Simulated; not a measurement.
# V_P in SrCd2P2 (P-3m1), charge +2, part 2 of 2

Aim: the structure, spin and electronic states of V_P in SrCd2P2 (P-3m1) with charge +2. The model is a cell of 40 host atoms with 1 P taken out.

Plane-wave PAW DFT, PBEsol; relaxation and single points of a defect supercell at fixed charge in a uniform background.

So far: Starting point; Relaxation, PBEsol.

### 2. Relaxation, PBEsol (continued)

Level of this step: plane-wave PAW DFT, PBEsol; relaxation of all atoms of a defect supercell at fixed charge in a uniform background.

The steps of the relaxation:

```
step  energy less that of the first step (eV)  largest force component (eV/Å)
   1                                   0.0000                          0.8836
   2                                  -0.8647                          0.3710
   3                                  -0.9619                          0.1345
   4                                  -0.9841                          0.0398
   5                                  -0.9803                          0.0739
   6                                  -0.9862                          0.0118
```

Relaxation step 5 was tried and not accepted.

The atoms that moved most (Å, from the sites as typed, ahead of the random displacement, the mean shift of all atoms taken out):

```
atom      dx      dy      dz  length
Cd13   0.004   0.020   0.180   0.181
Sr15  -0.095  -0.058   0.127   0.169
Sr35   0.093  -0.058   0.124   0.166
 P39  -0.007  -0.010  -0.163   0.164
 P19   0.005  -0.010  -0.161   0.162
 P24  -0.004  -0.010  -0.159   0.160
 P10  -0.001   0.006  -0.158   0.159
Sr25   0.000   0.101   0.122   0.158
```

Final coordinates:

```xyz
39
Lattice="8.6185 0.0000 0.0000 -4.3092 7.4638 0.0000 0.0000 0.0000 14.3685" Properties=species:S:1:pos:R:3 pbc="T T T"
Sr   -0.0026    0.0077    0.0420
Cd   -0.0019    2.5283    4.4983
Cd    2.1424    1.2625    2.6584
P     2.1461    1.2451    5.3904
P    -0.0073    2.5256    1.7114
Sr   -0.0035    0.0007    7.1406
Cd   -0.0078    2.4664   11.6564
Cd    2.1137    1.2057    9.8957
P     2.1330    1.2327   12.6392
P    -0.0060    2.4917    8.8363
Sr   -2.1488    3.7354    0.0050
Cd   -2.1303    6.2148    4.4961
Cd   -0.0002    4.9937    2.7971
P    -2.1354    6.1983    1.7159
Sr   -2.2548    3.6715    7.3076
Cd   -2.1592    6.1893   11.6636
Cd   -0.0037    4.9662    9.8526
P    -0.0062    4.9712   12.6132
P    -2.1542    6.2070    8.8333
Sr    4.3039   -0.0214    0.0007
Cd    4.3059    2.4896    4.4509
Cd    6.4729    1.2646    2.6601
P     6.4668    1.2467    5.3912
P     4.3001    2.4749    1.6510
Sr    4.3046    0.0987    7.3020
Cd    4.3013    2.4705   11.7508
Cd    6.4917    1.2056    9.8943
P     6.4792    1.2309   12.6396
P     4.3027    2.4783    8.9996
Sr    2.1361    3.7364    0.0055
Cd    2.1273    6.2161    4.4951
Cd    4.3101    5.0020    2.6674
P     4.3054    4.9840    5.3900
P     2.1285    6.2023    1.7189
Sr    2.2434    3.6718    7.3047
Cd    2.1414    6.1904   11.6665
Cd    4.3009    5.0043    9.8943
P     4.3036    5.0051   12.6461
P     2.1433    6.2069    8.8315
```

The largest force component ends at 0.0118 eV/Å, within the tolerance of 0.02 eV/Å. The energy fell by 0.99 eV, counted from the randomly displaced start.

Neighbours of the ideal centre at the end:

```
atom  distance (Å)
Cd13         2.573
 Cd2         2.598
Cd31         2.613
Cd12         2.615
Sr25         3.229
Sr35         3.237
Sr15         3.247
 P39         4.253
 P19         4.260
 P10         4.265
  P4         4.304
 P23         4.305
 P33         4.305
```

### 3. Single point

Defect states can disperse in a cell of this size, so the energy is taken again at a 2×2×2 shifted mesh, on the relaxed structure. This run also reports how far each state near the gap is spread, and the spin density at the nuclei.

The sampling is now a 2×2×2 shifted mesh.

qp2_M1.point/input.yaml

```yaml
crystal:
  checkpoint: "../qp2_M1.relax.run"
  host: checkpoint
total_charge: 2
basis:
  ecutwfc: 420
  xc_grid: 2
hamiltonian:
  xc: pbesol
kpoints:
  mp_grid: { grid: [2, 2, 2], shift: [0.5, 0.5, 0.5] }
magnetization:
  spin_polarized: true
  initial_magnetization: 1
  spin_locking: { lock_magnetization: hard }
scf:
  occupations: { method: fermi_dirac, width: 0.01 }
  max_iter: 100
output:
  forces: true
  eigenvalues: true
  charged_corrections:
    epsilon: [12.06, 12.06, 10.95]
    static_epsilon: [18.72, 18.72, 23.6]
    defect_position: [0.333333, 0.666667, 0.372837]
  eigenstates: { localisation: true }
  populations: true
  efg: {}
checkpoint:
  read: "../qp2_M1.relax.run"
  write: "../qp2_M1.point.run"
  compress: false
  write_wavefunctions: false
  write_every: 100000
```

Run with:

```bash
dft run input.yaml --threads 4 --pin off --max-ram 6594MiB --backend cpu --events-out ev --progress --plain --runs-dir out
```

Numbers of over 12 decimals in the logs are rounded to 6 here.

Log:

```text
[...]
crystal.checkpoint: the structure is that of <dir>, a `relax` run, at its step 6: its result, under pbesol at a charge of 2 e; 39 atoms read, 0 with a starting moment; crystal.structure_sha256 for this input is
Sr, Cd: output.efg is read without spin–orbit coupling, which moves field gradients at and beside such atoms by some per cent and up to a factor of two; PAW files take it under magnetization.noncollinear and magnetization.spin_orbit
[...]
Crystal: 39 atoms, lattice volume = 924.281 Å³
Basis set: ecut = 420 eV, 18007 PW (Γ), exchange–correlation on 120×120×200 points (8 copies of the dense FFT grid, shifted against one another)
Bands: 285, of which v1, the nominal top of the filled ones, is band 237 counted from 1 (236 counted from 0)
Symmetry: 1 space group operations
[...]
k-points: 4 of 8 (time reversal used)
[...]
Stability of the state it starts from, as read at its close in the collinear treatment: not read negative (Ritz values of 1 − χ₀K, real part plus size of imaginary part, from 1.0 to 1.2, by its mixing steps under no symmetry); [...]
Starting moments: Σ|m| = 1 μB on 39 of 39 sites; this step starts from the density that it was given
[...]
iter 1 solved again at ethr=3.10e-4 eV; its pass at ethr=3.10e-3 eV (dr2=1.47e0 eV) is discarded
[...]
SCF iter  10: F=-170024.786180 eV  HF=-170024.786180 eV  |F-HF|=5.36e-9  |Δ(HF+E_count)|=   1.54e-7  Δρ=7.05e-7 (↑6.76e-7 ↓7.05e-7)  dr2=3.67e-8  dr2_m=1.20e-10  M=1.000 μB ∫|m|=1.042 μB  ethr=2.11e-11  ⟨swp⟩=12.0  Hψ=11864  notcnv=0
SCF 1 converged in 10 iterations: F = -170024.786180 eV  dr2 = 3.67e-8
[...]
SCF converged after 10 iterations
[...]
Magnetization: 1.0000 μB (237.0000 up, 236.0000 down)
Absolute magnetization: 1.0441 μB (∫|ρ↑−ρ↓|, with the PAW one-centre terms)
[...]
Per-site moments (μB) at R_I (Å): [(0.00438241, 1.246187), (0.00653553, 1.095763), (0.00482128, 1.100184), [... 36 left out ...]
Free energy (F): -170024.786180 eV
[...]
Internal energy: -170024.783466 eV  (E = F + TS)
E sigma→0 (E₀):  -170024.784823 eV
Entropy (-TS):   -0.002714 eV (-0.070 meV/atom)
Fermi energy:    9.191848 (↑ 9.657767, ↓ 9.149701) eV
[...]
--- Forces (eV/Å), atoms counted from 1 ---
  atom   1  Sr    -0.02135907    -0.01287432    -0.11384805
  atom   2  Cd     0.00080472    -0.21384923    -0.13882189
  [... 7 atoms left out ...]
  atom  10  P      0.02152096    -0.07983587     0.84346923
  [... 1 atom left out ...]
  atom  12  Cd    -0.13797751     0.06190301    -0.13291564
  atom  13  Cd    -0.04707493    -0.02602572    -0.20613791
  [... 1 atom left out ...]
  atom  15  Sr     0.04271875     0.04205845    -0.32518935
  [... 3 atoms left out ...]
  atom  19  P     -0.01546953     0.01131002     0.82345905
  [... 5 atoms left out ...]
  atom  25  Sr    -0.01089656    -0.04312071    -0.31739831
  [... 5 atoms left out ...]
  atom  31  Cd     0.20243271     0.10267129    -0.13795000
  [... 3 atoms left out ...]
  atom  35  Sr    -0.04210604     0.02759910    -0.32904727
  [... 3 atoms left out ...]
  atom  39  P      0.05781569     0.01779448     0.85250701
  max |Σ_I F_I| component: 1.04e-5 eV/Å
--- PAW observables at the nuclei: V_zz in 10²¹ V/m², potentials from the cell's mean, atoms counted from 1 ---
  [... 2 lines on atoms farther from the defect left out ...]
  atom   2  Cd V_zz =   +10.245496   η = 0.0254   by run symmetry: allowed
            electrostatic potential = -7705.584523 V   contact ρ = 1034399.243264 e/Å³   contact ρ_s (e/Å³): all electrons +0.098019, valence +0.099427
  [... 14 lines on atoms farther from the defect left out ...]
  atom  10  P  V_zz =    +1.532401   η = 0.3937   by run symmetry: allowed
[...]
atom  12  Cd V_zz =    +9.778843   η = 0.0679   by run symmetry: allowed
[...]
atom  13  Cd V_zz =    +3.888641   η = 0.2169   by run symmetry: allowed
[...]
atom  15  Sr V_zz =    +4.109336   η = 0.1471   by run symmetry: allowed
[...]
atom  19  P  V_zz =    +1.556871   η = 0.5409   by run symmetry: allowed
[...]
atom  25  Sr V_zz =    +4.067742   η = 0.1273   by run symmetry: allowed
[...]
atom  31  Cd V_zz =   +10.509695   η = 0.0560   by run symmetry: allowed
[...]
atom  35  Sr V_zz =    +4.204479   η = 0.3647   by run symmetry: allowed
[...]
atom  39  P  V_zz =    +1.518840   η = 0.2997   by run symmetry: allowed
[...]
F Makov-Payne    = n/a  (the rows are of the electrons' constant alone; dft place-levels tells what screens the charge)
[...]
--- Band table (eV; the first three rows and the last of 8) ---
[...]
[... further k-points left out ...]
--- Löwdin populations: 39 sites ---
  site symbol       q [e]    m [muB]
     0     Sr      8.4486     0.0001
     1     Cd     18.9963     0.0107
  [... 7 atoms left out ...]
     9      P      6.4768     0.0330
  [... 1 atom left out ...]
    11     Cd     18.9965     0.0108
    12     Cd     18.9850     0.0134
  [... 1 atom left out ...]
    14     Sr      8.4893     0.0063
  [... 3 atoms left out ...]
    18      P      6.4769     0.0227
  [... 5 atoms left out ...]
    24     Sr      8.4903     0.0065
  [... 5 atoms left out ...]
    30     Cd     18.9912     0.0099
  [... 3 atoms left out ...]
    34     Sr      8.4875     0.0054
  [... 3 atoms left out ...]
    38      P      6.4757     0.0323
  spilling = 0.013591 (of n_electrons = 473.000000)
```

The job ended after 2.6 min (4 threads of Arm Neoverse V2, shared host; peak memory 5 GiB).

In the SCF lines HF is the Harris–Foulkes energy and dr2 the Hartree energy of the density residual, in eV; the loop may stop once dr2 is under the threshold and the program's other checks hold. Hψ counts applications of the Hamiltonian.

Under PBEsol at a 2×2×2 shifted mesh the largest force component on this structure is 0.91 eV/Å, so it isn't at rest in these settings.

From eigenstates.tsv, first k-point; energies on the run's zero. The participation number counts the atoms that a state is spread over, of 39; bands count from 0.

```
spin  band  energy (eV)  occupation  participation  largest share on  share
down   230        8.430        1.00           23.3               P24   0.07
down   231        8.517        1.00           23.2               P28   0.09
down   232        8.595        1.00           21.4               P24   0.10
down   233        8.626        1.00           19.8               P18   0.11
down   234        8.726        1.00           22.7               P24   0.08
down   235        8.905        1.00           25.6               P18   0.07
down   236        9.175        0.08           21.3               P14   0.08
down   237       10.161        0.00           10.5              Cd31   0.19
down   238       10.881        0.00           12.8              Cd12   0.17
down   239       11.161        0.00           22.4              Sr25   0.10
down   240       11.498        0.00           32.9               P24   0.05
  up   231        8.485        1.00           23.4               P29   0.09
  up   232        8.565        1.00           22.1               P24   0.10
  up   233        8.601        1.00           20.3               P18   0.10
  up   234        8.690        1.00           22.9               P24   0.08
  up   235        8.861        1.00           25.8               P18   0.07
  up   236        9.100        1.00           23.3                P5   0.08
  up   237       10.113        0.00           10.4              Cd31   0.19
  up   238       10.830        0.00           12.5              Cd12   0.18
  up   239       11.103        0.00           21.3              Sr25   0.10
  up   240       11.475        0.00           33.1               P24   0.05
  up   241       11.525        0.00           31.5              Sr35   0.06
```

Löwdin populations of the atoms near the centre, and their excess over far atoms of the same element, which can also hold differences between inequivalent host sites (the log counts sites from 0):

```
atom  distance from the centre (Å)  electrons  excess
Cd13                          2.57     18.985   0.136
 Cd2                          2.60     18.996   0.147
Cd31                          2.61     18.991   0.142
Cd12                          2.61     18.997   0.148
Sr25                          3.23      8.490   0.039
Sr35                          3.24      8.487   0.037
Sr15                          3.25      8.489   0.039
 P39                          4.25      6.476   0.035
```

The largest moments in the atoms' spheres: P14 0.06, P28 0.05, P24 0.05, P18 0.05, P9 0.04, P38 0.04 μB.

Contact couplings A = (2/3) μ0 ge μB gN μN ρs / (2S h), for each element's most abundant magnetic isotope:

```
atom  isotope  distance from the centre (Å)  contact spin density (e/Å³)  A (MHz)
 Cd7    111Cd                          6.77                       -0.320     45.1
Cd26    111Cd                          8.08                       -0.319     45.1
Cd36    111Cd                          6.76                       -0.318     44.8
Cd16    111Cd                          6.76                       -0.290     40.9
Cd22    111Cd                          5.07                       -0.267     37.7
Cd32    111Cd                          5.09                       -0.254     35.9
 Cd3    111Cd                          5.07                       -0.244     34.4
Cd27    111Cd                          6.23                       -0.174     24.6
Cd21    111Cd                          5.06                       -0.152     21.5
Cd17    111Cd                          4.48                       -0.148     20.9
```

From the caveats of place-levels on the PBEsol run of this state at a 2×2×2 shifted mesh, each cut to its opening words:

- charge +2 (1 μB): how wide its charge is, is not read beside other atoms or cores, and a band state would take no correction
- charge +2 (1 μB): a band-filling correction moves a carrier to the host's band edge, which changes its energy by -0.558 eV
- charge +2 (1 μB): its alignment with the host at atomic sites is doubtful: the mean over the far sites moves by +0.0698 eV from their farther parts to their nearer, more than [...]
- charge +2 (1 μB): the host's ions (past the first shell or, of a walk that freed a part, those that it held) aren't shown at rest: they stand up to 0.124 Å off their sites, 0.55 [...]
- charge +2 (1 μB): its sublattices stand up to 0.0417 Å off the host's, which by the two runs' forces adds about -0.09 eV to its energy against the host's, and moves the band [...]
- charge +2 (1 μB): its displacements don't fall off away from the defect: farther atoms stand 0.049 Å off the host's places
- charge +2 (1 μB): its moments are held at its close (magnetization.spin_locking), by a field of 0.030 eV a Bohr magneton, and its energy and levels are of the state that this [...]

### 4. Summary of results

```yaml
charge: +2
total_moment: 1.00 μB, locked in the input
energy_gained_in_the_first_finished_relaxation_of_this_state_as_set_up: 0.99 eV, from the randomly displaced start
largest_displacement_from_the_ideal_sites: 0.18 Å
atoms_nearest_to_the_centre: Cd 2.57, Cd 2.60, Cd 2.61, Cd 2.61, Sr 3.23, Sr 3.24, Sr 3.25 Å
states_at_the_filling_edge: filled in part
```

**Reading.** At charge +2 the cell relaxes by 0.99 eV from its start (a figure that depends in part on that start) in its first finished relaxation; after the last one (PBEsol) atoms stand up to 0.18 Å from the ideal sites. place-levels (PBEsol) holds charge +2 at 1 μB, and puts (+3/+2) at 0.00 eV (with band filling) and (+2/+1) at 0.00 eV (with band filling) above the valence top, with a gap of 0.69 eV. The energy fell by 0.986 eV from the randomly displaced start; against the sites as typed, Cd13 ends farthest off, by 0.18 Å, once the mean shift is taken out. Under PBEsol at a 2×2×2 shifted mesh, some levels at the filling edge are filled in part, under a smearing of 0.01 eV. Under PBEsol at a 2×2×2 shifted mesh, the place-levels run that reads this state adds a band-filling term of -0.56 eV, which it does where it finds carriers beyond a band edge of the host. Under PBEsol the spin or a carrier reads as spread out; as far as it is, those hyperfine couplings shrink as the cell grows and aren't those of a centre alone. What this leaves open: the images are only 8.6 Å apart; PBEsol makes the gap too small and tends to spread out bound carriers; spin–orbit coupling, which can matter with heavy atoms, is left out; force components of up to 0.91 eV/Å remain in a run at the final settings.

[Logs are printed without paths, hosts, clocks, repeated set-up lines and the standing remarks that a program may print on its own settings, such as how far it seeks lower states.]

[Hosts, paths, dates, database ids (printed as entryN), source tags and the programs' standing remarks are cut or masked in the printed files.]

[A defect's name tells the site on which it was built; relaxed atoms can leave that site.]

[For some hosts the program warned that the k-mesh of the response run may be too coarse for force constants and the static dielectric constant; such warnings are not shown here.]
